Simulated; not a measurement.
## LaB6: what the settings do to the optical spectrum

Aim: to see which settings the spectrum of LaB6 depends on, and what each costs.

Method: DFT, PBE, plane-wave PAW, default files, scalar-relativistic, independent-particle optical response without local fields.

## 1. Starting point

It takes space group Pm-3m (No. 221, cubic). Conventional cell: a = 4.157 Å, b = 4.157 Å, c = 4.157 Å, α = 90.00°, β = 90.00°, γ = 90.00°. Nearest to La lie 24 B at 3.05 Å. Nearest to B lie 6 B at 1.64 to 2.51 Å and 4 La at 3.05 Å. Farther neighbours are not listed.

## 2. Spectrum

With the density converged, the vertical transitions are summed over the zone.

File input.yaml:

```yaml
crystal:
  lattice:
    - [4.157, 0.0, 0.0]
    - [0.0, 4.157, 0.0]
    - [0.0, 0.0, 4.157]
  atoms:
    - { symbol: La, position: [0.0, 0.0, 0.0] }
    - { symbol: B, position: [0.5, 0.5, 0.8025] }
    - { symbol: B, position: [0.5, 0.5, 0.1975] }
    - { symbol: B, position: [0.5, 0.8025, 0.5] }
    - { symbol: B, position: [0.8025, 0.5, 0.5] }
    - { symbol: B, position: [0.5, 0.1975, 0.5] }
    - { symbol: B, position: [0.1975, 0.5, 0.5] }
kpoints:
  mp_grid: { grid: [6, 6, 6] }
scf:
  occupations: { method: fermi_dirac, width: 0.05 }
hamiltonian:
  xc: pbe
  pseudopotentials: { kind: paw }
output:
  optics:
    e_range: [0, 14]
    de: 0.05
    sigma: 0.15
    drude_damping: 0.1
    nscf_kmesh: { grid: [6, 6, 6] }
    bands: { spectra_wanted_up_to: 14 }
```

Command:

```
> dft run input.yaml --threads 4 --pin off --max-ram 8192MiB --backend cpu --events-out ev --progress --plain --runs-dir out
```

Numbers of over 12 decimals in the logs are rounded to 6 here.

Log:

```text
[...]
Crystal: 7 atoms, lattice volume = 71.836 Å³
Basis set: ecut = 420 eV, 1365 PW (Γ)
Bands: 22, of which v1, the nominal top of the filled ones, is band 15 counted from 1 (14 counted from 0)
[...]
Space group: Pm-3m (ITA 221), of the structure as read, at distance tolerance 4.2e-5 Å
k-points: 20 of 216
[...]
SCF 1 converged in 8 iterations: F = -7189.487123 eV  dr2 = 5.53e-12
[...]
SCF converged after 8 iterations
Free energy (F): -7189.487123 eV
[...]
Fermi energy:    12.110226 eV
[...]
(head of the table of spectra)
# intraband_term = drude
# n_periodic_directions = 3
# eps1_interband_at_0(xx yy zz xy xz yz) = 114.892917 114.892917 114.892917 0.000000 0.000000 0.000000
# eps1_interband_at_0_completed(xx yy zz) = 114.933534 114.933534 114.933534
# k_sum = mesh_cells
# eps2_relative_error = 0.0015
# drude_weight_relative_error = 0.0066
# eps1_interband_at_0_relative_error = 0.0453
# f_sum_interband_n_eff(xx yy zz) = 24.426404 24.426404 24.426404
# f_sum_interband_n_eff_momentum_only(xx yy zz) = 24.997626 24.997626 24.997626
# fermi_ev = 12.075674
# fermi_mp_grid = 6 6 6
# fermi_mp_shift = 0 0 0
# occupation_method = fermi_dirac
# smearing_width_ev = 5e-2
# drude_damping_ev = 1e-1
# drude_plasma_energy_squared_ev2(xx yy zz xy xz yz) = 28.089299 28.089299 28.089299 0.000000 0.000000 0.000000
# drude_plasma_energy_ev(xx yy zz) = 5.299934 5.299934 5.299934
# f_sum_intraband_n_eff(xx yy zz) = 1.463411 1.463411 1.463411
# f_sum_n_eff(xx yy zz) = 25.889815 25.889815 25.889815 of n_electrons = 29.000000
```

It took 50 s on 4 threads of Arm Neoverse V1, shared host; peak memory 0.94 GiB.

Read-outs, printed or worked out from the files:

```
main peak of the optical conductivity above 1 eV, first axis : 6.363 eV
Drude plasma energy, first axis                              : 5.300 eV
bands summed                                                 : 48
spectra valid up to                                          : 18.21 eV
program's estimate of the k-sum error in Im epsilon          : 0.15 %
electrons in the f-sum                                       : 25.89
```

The Im ε, any direction has structure finer than the step of the table below, so its rows give means over 0.5 eV, whole bins alone (the curve runs from 0.3 to 14 eV). Peaks (eV: height): 3.05: 9.55, 4.50: 10.9, 6.35: 9.36, 10.05: 5.09.

Table of Im ε, any direction by photon energy; means over each step:

```
photon energy (eV)  Im ε, any direction
               1.0                 4.24
               1.5                 1.49
               2.0                 4.65
               2.5                 6.71
               3.0                 8.77
               3.5                 7.91
               4.0                 9.36
               4.5                 10.8
               5.0                 9.01
               5.5                 6.09
               6.0                 6.64
               6.5                 8.87
               7.0                 7.72
               7.5                 5.83
               8.0                 6.06
               8.5                 6.03
               9.0                 4.31
               9.5                 3.84
              10.0                 4.88
              10.5                 4.60
              11.0                 4.30
              11.5                 3.45
              12.0                 2.73
              12.5                 2.20
              13.0                 1.92
              13.5                 1.72
```

## 3. Functional LDA

The cell stays as it is, so only the potential changes with the functional.

This step: DFT, LDA, plane-wave PAW, default files, scalar-relativistic, independent-particle optical response without local fields.

input.yaml: that of step 2 with these lines changed.

```diff
@@ -18,3 +18,3 @@
 hamiltonian:
-  xc: pbe
+  xc: lda
   pseudopotentials: { kind: paw }
```

Log:

```text
[...]
Crystal: 7 atoms, lattice volume = 71.836 Å³
Basis set: ecut = 420 eV, 1365 PW (Γ)
Bands: 22, of which v1, the nominal top of the filled ones, is band 15 counted from 1 (14 counted from 0)
[...]
k-points: 20 of 216
[...]
SCF 1 converged in 8 iterations: F = -6978.682197 eV  dr2 = 9.19e-12
[...]
SCF converged after 8 iterations
Free energy (F): -6978.682197 eV
[...]
Fermi energy:    11.829521 eV
[...]
(head of the table of spectra)
# intraband_term = drude
# n_periodic_directions = 3
[...]
# eps1_interband_at_0_completed(xx yy zz) = 111.830648 111.830648 111.830648
# k_sum = mesh_cells
# eps2_relative_error = 0.0015
# drude_weight_relative_error = 0.0063
# eps1_interband_at_0_relative_error = 0.0470
# f_sum_interband_n_eff(xx yy zz) = 24.381764 24.381764 24.381764
# f_sum_interband_n_eff_momentum_only(xx yy zz) = 24.969127 24.969127 24.969127
# fermi_ev = 11.794296
# fermi_mp_grid = 6 6 6
# fermi_mp_shift = 0 0 0
# occupation_method = fermi_dirac
# smearing_width_ev = 5e-2
# drude_damping_ev = 1e-1
[...]
# drude_plasma_energy_ev(xx yy zz) = 5.280270 5.280270 5.280270
# f_sum_intraband_n_eff(xx yy zz) = 1.452572 1.452572 1.452572
# f_sum_n_eff(xx yy zz) = 25.834337 25.834337 25.834337 of n_electrons = 29.000000
```

It took 50 s on 4 threads; peak memory 0.95 GiB.

This step gave:

| Quantity | Value |
| --- | --- |
| main peak of the optical conductivity above 1 eV, first axis | 6.340 eV |
| Drude plasma energy, first axis | 5.280 eV |
| spectra valid up to | 18.17 eV |
| electrons in the f-sum | 25.83 |

The Im ε has structure finer than the step of the table below, so its rows give means over 0.5 eV, whole bins alone (the curve runs from 0.3 to 14 eV). Peaks (eV: height): base run 3.05: 9.55, 4.50: 10.9, 6.35: 9.36, 10.05: 5.09; functional LDA 3.00: 9.18, 4.40: 10.9, 6.30: 9.25, 10.15: 5.00.

The runs together. The Im ε by photon energy; means over each step:

```
photon energy (eV)  base run  functional LDA
               1.0      4.24            4.24
               1.5      1.49            1.57
               2.0      4.65            5.08
               2.5      6.71            6.92
               3.0      8.77            8.60
               3.5      7.91            8.00
               4.0      9.36            9.66
               4.5      10.8            10.8
               5.0      9.01            8.82
               5.5      6.09            5.95
               6.0      6.64            6.83
               6.5      8.87            8.79
               7.0      7.72            7.71
               7.5      5.83            5.83
               8.0      6.06            6.06
               8.5      6.03            5.92
               9.0      4.31            4.20
               9.5      3.84            3.58
              10.0      4.88            4.70
              10.5      4.60            4.58
              11.0      4.30            4.41
              11.5      3.45            3.57
              12.0      2.73            2.75
              12.5      2.20            2.19
              13.0      1.92            1.97
              13.5      1.72            1.73
```

The conductivity's main peak above 1 eV goes from 6.36 to 6.34 eV and the Drude plasma energy along the first axis goes from 5.30 to 5.28 eV, at about the same cost.

## 4. Functional r2SCAN

Against step 2, at the same geometry, the functional and the cutoff change.

One rung up from the GGA: a meta-GGA.

This step: DFT, r2SCAN, plane-wave PAW, default files, scalar-relativistic, independent-particle optical response without local fields.

input.yaml: that of step 3 with these lines changed.

```diff
@@ -18,3 +18,3 @@
 hamiltonian:
-  xc: lda
+  xc: r2scan
   pseudopotentials: { kind: paw }
```

Total energies of two functionals don't compare. The cutoff isn't typed and follows the default for these files.

Log:

```text
[...]
Crystal: 7 atoms, lattice volume = 71.836 Å³
Basis set: ecut = 500 eV, 1839 PW (Γ), exchange–correlation on 128×128×128 points (64 copies of the dense FFT grid, shifted against one another)
Bands: 22, of which v1, the nominal top of the filled ones, is band 15 counted from 1 (14 counted from 0)
[...]
k-points: 20 of 216
[...]
SCF 1 converged in 9 iterations: F = -7208.374302 eV  dr2 = 2.19e-12
[...]
SCF converged after 9 iterations
Free energy (F): -7208.374302 eV
[...]
Fermi energy:    12.314244 eV
[...]
(head of the table of spectra)
# intraband_term = drude
# n_periodic_directions = 3
[...]
# eps1_interband_at_0_completed(xx yy zz) = 112.732593 112.732593 112.732593
# k_sum = mesh_cells
# eps2_relative_error = 0.0021
# drude_weight_relative_error = 0.0066
# eps1_interband_at_0_relative_error = 0.0300
# f_sum_interband_n_eff(xx yy zz) = 25.540662 25.540662 25.540662
# f_sum_interband_n_eff_momentum_only(xx yy zz) = 23.699771 23.699771 23.699771
# fermi_ev = 12.274897
# fermi_mp_grid = 6 6 6
# fermi_mp_shift = 0 0 0
# occupation_method = fermi_dirac
# smearing_width_ev = 5e-2
# drude_damping_ev = 1e-1
[...]
# drude_plasma_energy_ev(xx yy zz) = 5.456862 5.456862 5.456862
# f_sum_intraband_n_eff(xx yy zz) = 1.551356 1.551356 1.551356
# f_sum_n_eff(xx yy zz) = 27.092018 27.092018 27.092018 of n_electrons = 29.000000
```

The job ended after 79 s (4 threads; peak memory 1.1 GiB).

This step gave:

| Quantity | Value |
| --- | --- |
| main peak of the optical conductivity above 1 eV, first axis | 6.714 eV |
| centre of weight of the strongest loss peak in the window | 1.731 eV |
| Drude plasma energy, first axis | 5.457 eV |
| bands summed | 46 |
| spectra valid up to | 18.01 eV |
| program's estimate of the k-sum error in Im epsilon | 0.21 % |
| electrons in the f-sum | 27.09 |

The Im ε has structure finer than the step of the table below, so its rows give means over 0.5 eV, whole bins alone (the curve runs from 0.3 to 14 eV). Peaks (eV: height): base run 3.05: 9.55, 4.50: 10.9, 6.35: 9.36, 10.05: 5.09; functional r2SCAN 3.25: 9.76, 4.95: 10.4, 6.70: 8.73, 8.80: 6.35, 10.45: 4.95.

The runs together. Table of Im ε by photon energy; means over each step:

```
photon energy (eV)  base run  functional r2SCAN
               1.0      4.24               4.63
               1.5      1.49               1.37
               2.0      4.65               2.70
               2.5      6.71               5.65
               3.0      8.77               7.33
               3.5      7.91               8.18
               4.0      9.36               7.48
               4.5      10.8               9.17
               5.0      9.01               10.1
               5.5      6.09               7.45
               6.0      6.64               5.46
               6.5      8.87               7.18
               7.0      7.72               8.02
               7.5      5.83               6.75
               8.0      6.06               5.20
               8.5      6.03               5.84
               9.0      4.31               5.92
               9.5      3.84               4.22
              10.0      4.88               4.03
              10.5      4.60               4.79
              11.0      4.30               4.18
              11.5      3.45               4.17
              12.0      2.73               3.13
              12.5      2.20               2.84
              13.0      1.92               2.31
              13.5      1.72               1.94
```

The conductivity's main peak above 1 eV goes from 6.36 to 6.71 eV and the Drude plasma energy along the first axis goes from 5.30 to 5.46 eV, at 1.6 times the base run's time.

## 5. Spin-orbit coupling

Does spin-orbit coupling matter here? It needs spinor wave functions, so it costs several times more.

This step: DFT, PBE, plane-wave PAW, default files, with spin-orbit coupling, independent-particle optical response without local fields.

input.yaml: that of step 4 with these lines changed.

```diff
@@ -18,4 +18,7 @@
 hamiltonian:
-  xc: r2scan
-  pseudopotentials: { kind: paw }
+  xc: pbe
+  pseudopotentials: { kind: paw_fr }
+magnetization:
+  noncollinear: true
+  spin_orbit: true
 output:
```

Log:

```text
[...]
Crystal: 7 atoms, lattice volume = 71.836 Å³
Basis set: ecut = 420 eV, 1365 PW (Γ)
Bands: 44, of which v1, the nominal top of the filled ones, is band 29 counted from 1 (28 counted from 0)
[...]
k-points: 20 of 216
[...]
SCF 1 converged in 11 iterations: F = -7194.798505 eV  dr2 = 8.69e-13
[...]
SCF converged after 11 iterations
Magnetization: |M| = 0.0000 μB,  M = (+0.0000, +0.0000, +0.0000) μB
[...]
Free energy (F): -7194.798505 eV
[...]
Fermi energy:    12.112916 eV
[...]
(head of the table of spectra)
# intraband_term = drude
# n_periodic_directions = 3
[...]
# eps1_interband_at_0_completed(xx yy zz) = 115.655398 115.655398 115.655398
# k_sum = mesh_cells
# eps2_relative_error = 0.0012
# drude_weight_relative_error = 0.0074
# eps1_interband_at_0_relative_error = 0.0484
# f_sum_interband_n_eff(xx yy zz) = 24.379222 24.379222 24.379222
# f_sum_interband_n_eff_momentum_only(xx yy zz) = 24.949517 24.949517 24.949517
# fermi_ev = 12.079182
# fermi_mp_grid = 6 6 6
# fermi_mp_shift = 0 0 0
# occupation_method = fermi_dirac
# smearing_width_ev = 5e-2
# drude_damping_ev = 1e-1
[...]
# drude_plasma_energy_ev(xx yy zz) = 5.310959 5.310959 5.310959
# f_sum_intraband_n_eff(xx yy zz) = 1.469506 1.469506 1.469506
# f_sum_n_eff(xx yy zz) = 25.848729 25.848729 25.848729 of n_electrons = 29.000000
```

It took 9.4 min on 4 threads; peak memory 2.1 GiB; 36 min of CPU time.

Numbers from this step:

```
main peak of the optical conductivity above 1 eV, first axis : 6.363 eV
Drude plasma energy, first axis                              : 5.311 eV
bands summed                                                 : 95
spectra valid up to                                          : 18.22 eV
program's estimate of the k-sum error in Im epsilon          : 0.12 %
electrons in the f-sum                                       : 25.85
```

The Im ε has structure finer than the step of the table below, so its rows give means over 0.5 eV, whole bins alone (the curve runs from 0.3 to 14 eV). Peaks (eV: height): base run 3.05: 9.55, 4.50: 10.9, 6.35: 9.36, 10.05: 5.09; spin-orbit coupling 3.05: 9.54, 4.55: 10.8, 6.35: 9.25, 10.05: 5.12.

The runs together. Table of Im ε by photon energy; means over each step:

```
photon energy (eV)  base run  spin-orbit coupling
               1.0      4.24                 4.25
               1.5      1.49                 1.53
               2.0      4.65                 4.58
               2.5      6.71                 6.55
               3.0      8.77                 8.77
               3.5      7.91                 7.99
               4.0      9.36                 9.30
               4.5      10.8                 10.7
               5.0      9.01                 9.10
               5.5      6.09                 6.19
               6.0      6.64                 6.64
               6.5      8.87                 8.78
               7.0      7.72                 7.72
               7.5      5.83                 5.87
               8.0      6.06                 6.07
               8.5      6.03                 6.02
               9.0      4.31                 4.32
               9.5      3.84                 3.86
              10.0      4.88                 4.90
              10.5      4.60                 4.59
              11.0      4.30                 4.30
              11.5      3.45                 3.45
              12.0      2.73                 2.74
              12.5      2.20                 2.20
              13.0      1.92                 1.92
              13.5      1.72                 1.73
```

The conductivity's main peak above 1 eV stays at 6.36 eV and the Drude plasma energy along the first axis goes from 5.30 to 5.31 eV, at 11 times the base run's time.

## 6. Runs side by side

Times are for 4 threads of Arm Neoverse V1, shared host. The series side by side:

```
no.                  run  Drude plasma energy, first axis (eV)  main peak of the optical conductivity above 1 eV, first axis (eV)     time  memory (GiB)
  1             spectrum                                 5.300                                                              6.363     50 s          0.94
  2       functional LDA                                 5.280                                                              6.340     50 s          0.95
  3    functional r2SCAN                                 5.457                                                              6.714     79 s           1.1
  4  spin-orbit coupling                                 5.311                                                              6.363  9.4 min           2.1
```

## 7. Outcome

```yaml
main_peak_of_the_optical_conductivity_above_1_ev_first_axis: 6.36 eV
drude_plasma_energy_first_axis: 5.30 eV
```

**Reading.** The Drude plasma energy along the first axis moves most in “functional r2SCAN” (+3 %). It changes by under 1 % in “functional LDA” and “spin-orbit coupling”. Along x the bare Drude plasma energy is 5.3 eV; Re ε first rises through zero at 1.60 eV, far lower, because interband transitions screen the carriers. Across the runs of step 6 the Drude plasma energy, first axis runs from 5.28 eV (functional LDA) to 5.46 eV (functional r2SCAN), while the wall time spans a factor of 11. In the base run ε includes the program's bounded estimate of what the bands above those summed add. The carriers' damping of 0.1 eV is typed, not computed; at 0.8 eV the carriers give 74 % of Im ε along the first axis; the rest comes from the sum over bands, which at low energy also holds close bands and the noise of the mesh. Spin-orbit coupling is left out of the base run although heavy atoms are present. The Fermi-Dirac width of 0.05 eV acts as an electron temperature of 580 K in the carriers' term.

[Logs are printed without paths, hosts, clocks, repeated set-up lines and the standing remarks that a program may print on its own settings, such as how far it seeks lower states.]

[Hosts, paths, dates, database ids (printed as entryN), source tags and the programs' standing remarks are cut or masked in the printed files.]
